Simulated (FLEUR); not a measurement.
**MnAu: a list in the functional**

Two starts of MnAu are run at each set of the functional. What moves?

Main program and level: FLEUR MaX-R8.1; several functionals; all-electron FLAPW, Dirac cores, scalar-relativistic bands.

### Step 1. The starting structure

It takes space group Pm-3m (No. 221, cubic). Conventional cell: a = 3.208 Å, b = 3.208 Å, c = 3.208 Å, α = 90.00°, β = 90.00°, γ = 90.00°. Nearest to Mn lie 8 Au at 2.78 Å. Nearest to Au lie 8 Mn at 2.78 Å. Farther neighbours are not listed.

As a file:

```cif
data_structure
_symmetry_space_group_name_H-M 'Pm-3m'
_symmetry_Int_Tables_number 221
_cell_length_a 3.2078
_cell_length_b 3.2078
_cell_length_c 3.2078
_cell_angle_alpha 90.000
_cell_angle_beta 90.000
_cell_angle_gamma 90.000
_cell_volume 33.01
loop_
_atom_site_label
_atom_site_type_symbol
_atom_site_symmetry_multiplicity
_atom_site_Wyckoff_symbol
_atom_site_fract_x
_atom_site_fract_y
_atom_site_fract_z
_atom_site_occupancy
Mn1 Mn 1 b 0.50000 0.50000 0.50000 1
Au1 Au 1 a 0.00000 0.00000 0.00000 1
```

The cell comes from a database of computed structures and need not be the stable phase.

### Step 2. Set 1 (LDA (VWN)), start ferro +

Each set takes another functional on the same cell and mesh.

inpgen writes inp.xml from crystal.txt; cutoffs, mixing, functional, smearing and local orbitals are then set in the file. The k list default-1 (kpts.xml, not shown) is a Γ-centred 8×8×8 mesh; where the ranks do not divide the number of points, some are split in two of half the weight.

inp.xml reads:

```
<?xml version="1.0" encoding="UTF-8" standalone="no"?>
<fleurInput fleurInputVersion="0.39">
   <comment>
      MnAu
   </comment>
   <calculationSetup>
      <cutoffs Kmax="3.6" Gmax="10.8" GmaxXC="10.8" numbands="0"/>
      <scfLoop itmax="90" minDistance="0.00002" maxIterBroyd="15" imix="Anderson" alpha="0.05" precondParam="0.0" spinf="2.0" sdNocoIR="T"/>
      <coreElectrons ctail="T" frcor="F" kcrel="1" coretail_lmax="0"/>
      <xcFunctional name="vwn" relativisticCorrections="F"/>
      <magnetism jspins="2"/>
      <soc l_soc="F" theta="0.0" phi="0.0" spav="F"/>
      <expertModes spex="0" secvar="F"/>
      <geometryOptimization l_f="F" forcealpha="1.0" forcemix="BFGS" epsdisp="0.00001" epsforce="0.00001"/>
      <ldaU l_linMix="F" mixParam="0.05" spinf="1.0"/>
   </calculationSetup>
   <cell>
      <bzIntegration valenceElectrons="32.0" mode="hist" fermiSmearingEnergy="0.00073499">
         <kPointListSelection listName="default-1"/>
         <xi:include xmlns:xi="http://www.w3.org/2001/XInclude" href="kpts.xml"> </xi:include>
      </bzIntegration>
      <xi:include xmlns:xi="http://www.w3.org/2001/XInclude" href="sym.xml"> </xi:include>
      <bulkLattice scale="1.0">
         <bravaisMatrix>
            <row-1>    6.0617842262754751     0.0000000000000000     0.0000000000000000</row-1>
            <row-2>    0.0000000000000000     6.0617842262754751     0.0000000000000000</row-2>
            <row-3>    0.0000000000000000     0.0000000000000000     6.0617842262754751</row-3>
         </bravaisMatrix>
      </bulkLattice>
   </cell>
   <atomSpecies>
      <species name="Manganese 3.501" element="Mn" atomicNumber="25">
         <mtSphere radius="2.56" gridPoints="847" logIncrement="0.014"/>
         <atomicCutoffs lmax="10" lnonsphr="8"/>
         <electronConfig flipSpins="F">
            <coreConfig>(1s1/2) (2s1/2) (2p1/2) (2p3/2)</coreConfig>
            <valenceConfig>(3s1/2) (3p1/2) (3p3/2) (4s1/2) (3d3/2) (3d5/2)</valenceConfig>
            <stateOccupation state="(3d3/2)" spinUp="1.2505" spinDown="0.7495"/>
            <stateOccupation state="(3d5/2)" spinUp="3.0" spinDown="0.0"/>
         </electronConfig>
         <energyParameters s="4" p="4" d="3" f="4"/>
         <lo type="SCLO" l="0" n="3" eDeriv="0"/>
         <lo type="SCLO" l="1" n="3" eDeriv="0"/>
      </species>
      <species name="Gold (Au)" element="Au" atomicNumber="79">
         <mtSphere radius="2.56" gridPoints="847" logIncrement="0.016"/>
         <atomicCutoffs lmax="10" lnonsphr="8"/>
         <electronConfig flipSpins="F">
            <coreConfig>(1s1/2) (2s1/2) (2p1/2) (2p3/2) (3s1/2) (3p1/2) (3p3/2) (4s1/2) (3d3/2) (3d5/2) (4p1/2) (4p3/2) (5s1/2) (4d3/2) (4d5/2) (4f5/2) (4f7/2)</coreConfig>
            <valenceConfig>(5p1/2) (5p3/2) (6s1/2) (5d3/2) (5d5/2)</valenceConfig>
            <stateOccupation state="(6s1/2)" spinUp="0.500000" spinDown="0.500000"/>
         </electronConfig>
         <energyParameters s="6" p="6" d="5" f="5"/>
         <lo type="SCLO" l="1" n="5" eDeriv="0"/>
      </species>
   </atomSpecies>
   <atomGroups>
      <atomGroup species="Manganese 3.501">
         <relPos label="                   1">1.000/2.000 1.000/2.000 1.000/2.000</relPos>
         <force calculate="T" relaxXYZ="TTT"/>
      </atomGroup>
      <atomGroup species="Gold (Au)">
         <relPos label="                   2">.0000000000 .0000000000 .0000000000</relPos>
         <force calculate="T" relaxXYZ="TTT"/>
      </atomGroup>
   </atomGroups>
   <output dos="F" band="F" slice="F">
      <bandDOS minEnergy="-.5*Htr" maxEnergy="0.5*Htr" sigma="0.015" storeEVData="T"/>
      <plotting iplot="0" polar="F">
         <plot TwoD="T" vec1="  1.0  0.0  0.0" vec2="  0.0  1.0  0.0" vec3="  0.0  0.0  1.0" zero="  0.0  0.0  0.0" file="plot"/>
      </plotting>
      <moessbauerParams electricFieldGradient="F" isomerShift="F" coreHyperfine="F" valenceHyperfine="F"/>
   </output>
</fleurInput>
```

crystal.txt reads:

```
MnAu
&input film=F cartesian=F /
3.20775807000  0.00000000000  0.00000000000
0.00000000000  3.20775807000  0.00000000000
0.00000000000  0.00000000000  3.20775807000
1.8897261246
1.0 1.0 1.0

2
25 0.50000000000  0.50000000000  0.50000000000 : 3.501
79 0.00000000000  0.00000000000  0.00000000000

&kpt div1=8 div2=8 div3=8 gamma=T /
```

Launch:

```console
$ OMP_NUM_THREADS=1 inpgen -f crystal.txt > inpgen.log  # inp.xml is then edited as shown
$ OMP_NUM_THREADS=1 mpirun -n 4 fleur_MPI > fleur.log
```

The program printed:

```text
Welcome to FLEUR        (www.flapw.de)
      MaX-Release 8.1          (www.max-centre.eu)

 ========== k-point set info ==========
 Selected k-point list: default-1
 k-point list type: mesh
 0 x 0 x 0
 Number of k points: 36

 ------------Calculation Setup---------------------------
 Number of MPI-tasks      :            4
 Number of PE/node        :            4
 Number of OMP-threads    :            1
 k-points in parallel     :            4
 pe's per k-point         :            1
 No of k-point loops      :            9
 Eigenvalue solver        :       lapack
 Number of basis functions:          198
 Approximate size of matrices (H+S) per k-point:         0.001 GB
 --------------------------------------------------------
 [... lines of the core solver left out ...]
 Iteration:     1   Distance:      24.63875246 me/bohr^3
 [... lines of the core solver left out ...]
 Iteration:     2   Distance:      15.70920061 me/bohr^3
 [... lines of the core solver left out ...]
[... rest left out ...]

--- out.xml (last complete iteration) ---
<iteration numberForCurrentRun="   21" overallNumber="   21">
         [... left out ...]
         <bandgap value="0.0431774060" units="eV"/>
         <sumValenceSingleParticleEnergies value="-20.9879462719" units="Htr"/>
         <FermiEnergy value="0.3306120565" units="Htr"/>
         <valenceDensity>
            <mtCharges spin="1">
               <mtCharge atomType="1" total="8.9243935" s="1.2027613" p="3.2010039" d="4.4949092" f="0.0186946"/>
               <mtCharge atomType="2" total="7.8760120" s="0.3045155" p="3.1765726" d="4.3737363" f="0.0163717"/>
            </mtCharges>
            <mtCharges spin="2">
               <mtCharge atomType="1" total="5.0884475" s="1.1843449" p="3.1890518" d="0.6912084" f="0.0173788"/>
               <mtCharge atomType="2" total="7.8076685" s="0.3545370" p="3.2022234" d="4.2426325" f="0.0064816"/>
            </mtCharges>
            <spinDependentCharge spin="1" total="17.9753321" interstitial="1.1749266" mtSpheres="16.8004055"/>
            <spinDependentCharge spin="2" total="14.0246679" interstitial="1.1285519" mtSpheres="12.8961160"/>
            <totalCharge value="32.0000000001"/>
         </valenceDensity>
         [... left out ...]
         <magneticMomentsInMTSpheres units="muBohr">
            <globalMagMoment atomType="1" vec="0.00000   0.00000   3.83596"/>
            <localMagMoment atomType="1" vec="0.00000   0.00000   3.83596"/>
            <globalMagMoment atomType="2" vec="0.00000   0.00000   0.06835"/>
            <localMagMoment atomType="2" vec="0.00000   0.00000   0.06835"/>
         </magneticMomentsInMTSpheres>
         [... left out ...]
         <totalEnergy value="   -20193.9721966265" units="Htr">
            <sumOfEigenvalues value="   -12380.2451604423">
               <coreElectrons value="-12359.2572141704"/>
               <valenceElectrons value="-20.9879462719"/>
            </sumOfEigenvalues>
            <densityCoulombPotentialIntegral value="-34883.1014488563"/>
            <densityEffectivePotentialIntegral value="-35420.6980616796"/>
            <chargeDenXCDenIntegral value="-405.0996121100"/>
            <FockExchangeEnergyValence value="0.0000000000"/>
            <FockExchangeEnergyCore value="0.0000000000"/>
         [... left out ...]
            <tkbTimesEntropy value="0.0000707202"/>
            <freeEnergy value="-20193.9722673468"/>
            <extrapolationTo0K value="-20193.9722319866"/>
         </totalEnergy>
         <densityConvergence units="me/bohr^3">
            <chargeDensity spin="1" distance="0.0000059186"/>
            <chargeDensity spin="2" distance="0.0000120050"/>
            <overallChargeDensity distance="0.0000102739"/>
            <spinDensity distance="0.0000158979"/>
         </densityConvergence>
      </iteration>
```

The job ended after 11 s (4 MPI ranks of Arm Neoverse V2, shared host; peak memory 0.21 GiB; 44 s of CPU time).

Read from the output:

| Item | Value |
| --- | --- |
| free energy | -549505.9792 eV |
| program's band gap on this mesh (in a metal only a level spacing) | 0.04318 eV |
| magnetization | 3.951 μB |
| final state | ferromagnetic |
| largest moment | 3.836 μB |

After 21 cycles the largest moment stands at 3.84 μB.

### Step 3. Set 1 (LDA (VWN)), start antiferro q=(1/2,1/2,1/2) +-

The second start gives the energy difference between the two end states, the quantity that is followed from set to set. Its q is in fractions of the primitive cell's reciprocal vectors.

The k list default-1 (kpts.xml, not shown) is a Γ-centred 4×8×8 mesh.

Changes to inp.xml since step 2:

```diff
@@ -17,3 +17,3 @@
    <cell>
-      <bzIntegration valenceElectrons="32.0" mode="hist" fermiSmearingEnergy="0.00073499">
+      <bzIntegration valenceElectrons="64.0" mode="hist" fermiSmearingEnergy="0.00073499">
          <kPointListSelection listName="default-1"/>
@@ -24,5 +24,5 @@
          <bravaisMatrix>
-            <row-1>    6.0617842262754751     0.0000000000000000     0.0000000000000000</row-1>
-            <row-2>    0.0000000000000000     6.0617842262754751     0.0000000000000000</row-2>
-            <row-3>    0.0000000000000000     0.0000000000000000     6.0617842262754751</row-3>
+            <row-1>   12.1235684525509502     0.0000000000000000     0.0000000000000000</row-1>
+            <row-2>    6.0617842262754751     6.0617842262754751     0.0000000000000000</row-2>
+            <row-3>    6.0617842262754751     0.0000000000000000     6.0617842262754751</row-3>
          </bravaisMatrix>
@@ -39,2 +39,15 @@
             <stateOccupation state="(3d5/2)" spinUp="3.0" spinDown="0.0"/>
+         </electronConfig>
+         <energyParameters s="4" p="4" d="3" f="4"/>
+         <lo type="SCLO" l="0" n="3" eDeriv="0"/>
+         <lo type="SCLO" l="1" n="3" eDeriv="0"/>
+      </species>
+      <species name="Manganese -3.501" element="Mn" atomicNumber="25">
+         <mtSphere radius="2.56" gridPoints="847" logIncrement="0.014"/>
+         <atomicCutoffs lmax="10" lnonsphr="8"/>
+         <electronConfig flipSpins="F">
+            <coreConfig>(1s1/2) (2s1/2) (2p1/2) (2p3/2)</coreConfig>
+            <valenceConfig>(3s1/2) (3p1/2) (3p3/2) (4s1/2) (3d3/2) (3d5/2)</valenceConfig>
+            <stateOccupation state="(3d3/2)" spinUp="0.7495" spinDown="1.2505"/>
+            <stateOccupation state="(3d5/2)" spinUp="0.0" spinDown="3.0"/>
          </electronConfig>
@@ -61,4 +74,9 @@
       </atomGroup>
+      <atomGroup species="Manganese -3.501">
+         <relPos label="                   2">.0000000000 1.000/2.000 1.000/2.000</relPos>
+         <force calculate="T" relaxXYZ="TTT"/>
+      </atomGroup>
       <atomGroup species="Gold (Au)">
-         <relPos label="                   2">.0000000000 .0000000000 .0000000000</relPos>
+         <relPos label="                   3">-1.000/4.000 .0000000000 .0000000000</relPos>
+         <relPos label="                   4">1.000/4.000 .0000000000 .0000000000</relPos>
          <force calculate="T" relaxXYZ="TTT"/>
```

crystal.txt reads:

```
MnAu
&input film=F cartesian=F /
6.41551614000  0.00000000000  0.00000000000
3.20775807000  3.20775807000  0.00000000000
3.20775807000  0.00000000000  3.20775807000
1.8897261246
1.0 1.0 1.0

4
25 0.75000000000  0.50000000000  0.50000000000 : 3.501
25 0.25000000000  0.50000000000  0.50000000000 : -3.501
79 0.00000000000  0.00000000000  0.00000000000
79 0.50000000000  0.00000000000  0.00000000000

&kpt div1=4 div2=8 div3=8 gamma=T /
```

The program printed:

```text
[banner, memory and clock lines left out]
Welcome to FLEUR        (www.flapw.de)
      MaX-Release 8.1          (www.max-centre.eu)

 ========== k-point set info ==========
 Selected k-point list: default-1
 k-point list type: mesh
 0 x 0 x 0
 Number of k points: 40

 [... set-up left out ...]
 Iteration:     1   Distance:      24.52820393 me/bohr^3
 [... lines of the core solver left out ...]
 Iteration:     2   Distance:      16.10661112 me/bohr^3
 [... lines of the core solver left out ...]
 Iteration:     3   Distance:       9.21857530 me/bohr^3
 [... lines of the core solver left out ...]
 Iteration:     4   Distance:       6.58107579 me/bohr^3
 [... lines of the core solver left out ...]
 Iteration:     5   Distance:       5.24205812 me/bohr^3
 [... lines of the core solver left out ...]
 Iteration:     6   Distance:       4.16780694 me/bohr^3
 [... lines of the core solver left out ...]
 Iteration:     7   Distance:       2.04930485 me/bohr^3
 [... lines of the core solver left out ...]
[... rest left out ...]

--- out.xml (last complete iteration) ---
<iteration numberForCurrentRun="   23" overallNumber="   23">
         [... left out ...]
         <bandgap value="0.0000000027" units="eV"/>
         <sumValenceSingleParticleEnergies value="-42.0578620776" units="Htr"/>
         <FermiEnergy value="0.3274191550" units="Htr"/>
         [... left out ...]
         <magneticMomentsInMTSpheres units="muBohr">
            <globalMagMoment atomType="1" vec="0.00000   0.00000   3.89069"/>
            <globalMagMoment atomType="2" vec="0.00000   0.00000  -3.89069"/>
            <globalMagMoment atomType="3" vec="0.00000   0.00000   0.00000"/>
         </magneticMomentsInMTSpheres>
         [... left out ...]
         <totalEnergy value="   -40387.9509294063" units="Htr">
            <sumOfEigenvalues value="   -24760.7179781321">
               <coreElectrons value="-24718.6601160545"/>
               <valenceElectrons value="-42.0578620776"/>
            </sumOfEigenvalues>
         [... left out ...]
            <freeEnergy value="-40387.9511713199"/>
            <extrapolationTo0K value="-40387.9510503631"/>
         </totalEnergy>
         <densityConvergence units="me/bohr^3">
            <chargeDensity spin="1" distance="0.0000101819"/>
            <chargeDensity spin="2" distance="0.0000102857"/>
            <overallChargeDensity distance="0.0000058596"/>
            <spinDensity distance="0.0000196112"/>
         </densityConvergence>
      </iteration>
```

Elapsed: 48 s, on 4 MPI ranks; peak memory 0.3 GiB; 3.2 min of CPU time.

Spin moment in the muffin-tin sphere by atom:

```csv
atom,spin moment in the muffin-tin sphere (μB)
Mn1,3.89
Mn2,-3.89
Au3,0.00
Au4,0.00
```

This step gave:

```yaml
free_energy: -1099012.1390 eV
program_s_band_gap_on_this_mesh_in_a_metal_only_a_level_spacing: 2.70e-9 eV
magnetization: 0 μB
final_state: antiferromagnetic
```

This start lies -90.3 meV a seeded atom from the first; its largest moment is 3.89 μB.

### Step 4. Set 2 (PBE), start ferro +

The k list default-1 (kpts.xml, not shown) is a Γ-centred 8×8×8 mesh.

Changes to inp.xml since step 3:

```diff
@@ -9,3 +9,3 @@
       <coreElectrons ctail="T" frcor="F" kcrel="1" coretail_lmax="0"/>
-      <xcFunctional name="vwn" relativisticCorrections="F"/>
+      <xcFunctional name="pbe" relativisticCorrections="F"/>
       <magnetism jspins="2"/>
@@ -17,3 +17,3 @@
    <cell>
-      <bzIntegration valenceElectrons="64.0" mode="hist" fermiSmearingEnergy="0.00073499">
+      <bzIntegration valenceElectrons="32.0" mode="hist" fermiSmearingEnergy="0.00073499">
          <kPointListSelection listName="default-1"/>
@@ -24,5 +24,5 @@
          <bravaisMatrix>
-            <row-1>   12.1235684525509502     0.0000000000000000     0.0000000000000000</row-1>
-            <row-2>    6.0617842262754751     6.0617842262754751     0.0000000000000000</row-2>
-            <row-3>    6.0617842262754751     0.0000000000000000     6.0617842262754751</row-3>
+            <row-1>    6.0617842262754751     0.0000000000000000     0.0000000000000000</row-1>
+            <row-2>    0.0000000000000000     6.0617842262754751     0.0000000000000000</row-2>
+            <row-3>    0.0000000000000000     0.0000000000000000     6.0617842262754751</row-3>
          </bravaisMatrix>
@@ -39,15 +39,2 @@
             <stateOccupation state="(3d5/2)" spinUp="3.0" spinDown="0.0"/>
-         </electronConfig>
-         <energyParameters s="4" p="4" d="3" f="4"/>
-         <lo type="SCLO" l="0" n="3" eDeriv="0"/>
-         <lo type="SCLO" l="1" n="3" eDeriv="0"/>
-      </species>
-      <species name="Manganese -3.501" element="Mn" atomicNumber="25">
-         <mtSphere radius="2.56" gridPoints="847" logIncrement="0.014"/>
-         <atomicCutoffs lmax="10" lnonsphr="8"/>
-         <electronConfig flipSpins="F">
-            <coreConfig>(1s1/2) (2s1/2) (2p1/2) (2p3/2)</coreConfig>
-            <valenceConfig>(3s1/2) (3p1/2) (3p3/2) (4s1/2) (3d3/2) (3d5/2)</valenceConfig>
-            <stateOccupation state="(3d3/2)" spinUp="0.7495" spinDown="1.2505"/>
-            <stateOccupation state="(3d5/2)" spinUp="0.0" spinDown="3.0"/>
          </electronConfig>
@@ -74,9 +61,4 @@
       </atomGroup>
-      <atomGroup species="Manganese -3.501">
-         <relPos label="                   2">.0000000000 1.000/2.000 1.000/2.000</relPos>
-         <force calculate="T" relaxXYZ="TTT"/>
-      </atomGroup>
       <atomGroup species="Gold (Au)">
-         <relPos label="                   3">-1.000/4.000 .0000000000 .0000000000</relPos>
-         <relPos label="                   4">1.000/4.000 .0000000000 .0000000000</relPos>
+         <relPos label="                   2">.0000000000 .0000000000 .0000000000</relPos>
          <force calculate="T" relaxXYZ="TTT"/>
```

crystal.txt reads:

```
MnAu
&input film=F cartesian=F /
3.20775807000  0.00000000000  0.00000000000
0.00000000000  3.20775807000  0.00000000000
0.00000000000  0.00000000000  3.20775807000
1.8897261246
1.0 1.0 1.0

2
25 0.50000000000  0.50000000000  0.50000000000 : 3.501
79 0.00000000000  0.00000000000  0.00000000000

&kpt div1=8 div2=8 div3=8 gamma=T /
```

The program printed:

```text
[banner, memory and clock lines left out]
Welcome to FLEUR        (www.flapw.de)
      MaX-Release 8.1          (www.max-centre.eu)

 ========== k-point set info ==========
 Selected k-point list: default-1
 k-point list type: mesh
 0 x 0 x 0
 Number of k points: 36

 [... set-up left out ...]
 Iteration:     1   Distance:      23.96583523 me/bohr^3
 [... lines of the core solver left out ...]
 Iteration:     2   Distance:      15.62952458 me/bohr^3
 [... lines of the core solver left out ...]
[... rest left out ...]

--- out.xml (last complete iteration) ---
[...]
<sumOfEigenvalues value="   -12387.2406970511">
               <coreElectrons value="-12366.5494483312"/>
               <valenceElectrons value="-20.6912487199"/>
            </sumOfEigenvalues>
         [... left out ...]
            <freeEnergy value="-20206.5800085655"/>
            <extrapolationTo0K value="-20206.5799662771"/>
         </totalEnergy>
         <densityConvergence units="me/bohr^3">
            <chargeDensity spin="1" distance="0.0000044660"/>
            <chargeDensity spin="2" distance="0.0000059668"/>
            <overallChargeDensity distance="0.0000055149"/>
            <spinDensity distance="0.0000089824"/>
         </densityConvergence>
      </iteration>
```

It took 15 s on 4 MPI ranks; peak memory 0.23 GiB; 59 s of CPU time.

Read from the output:

```
free energy                                                       : -549849.0533 eV
program's band gap on this mesh (in a metal only a level spacing) : 0.003718 eV
magnetization                                                     : 4.063 μB
final state                                                       : ferromagnetic
largest moment                                                    : 3.965 μB
```

The largest moment moves by +0.13 μB from set 1, at 1.3 times its CPU time.

(Continued in part 2 of 4.)

[Logs and program files are shortened in this print: banners, set-up blocks, solver, clock and traceback lines can be left out without a mark of their own.]

[Logs are printed without paths, hosts, clocks, repeated set-up lines and the standing remarks that a program may print on its own settings, such as how far it seeks lower states.]

[Hosts, paths, dates, database ids (printed as entryN), source tags and the programs' standing remarks are cut or masked in the printed files.]

[Where a cell is said to come from a database of computed structures, the database is the Materials Project.]
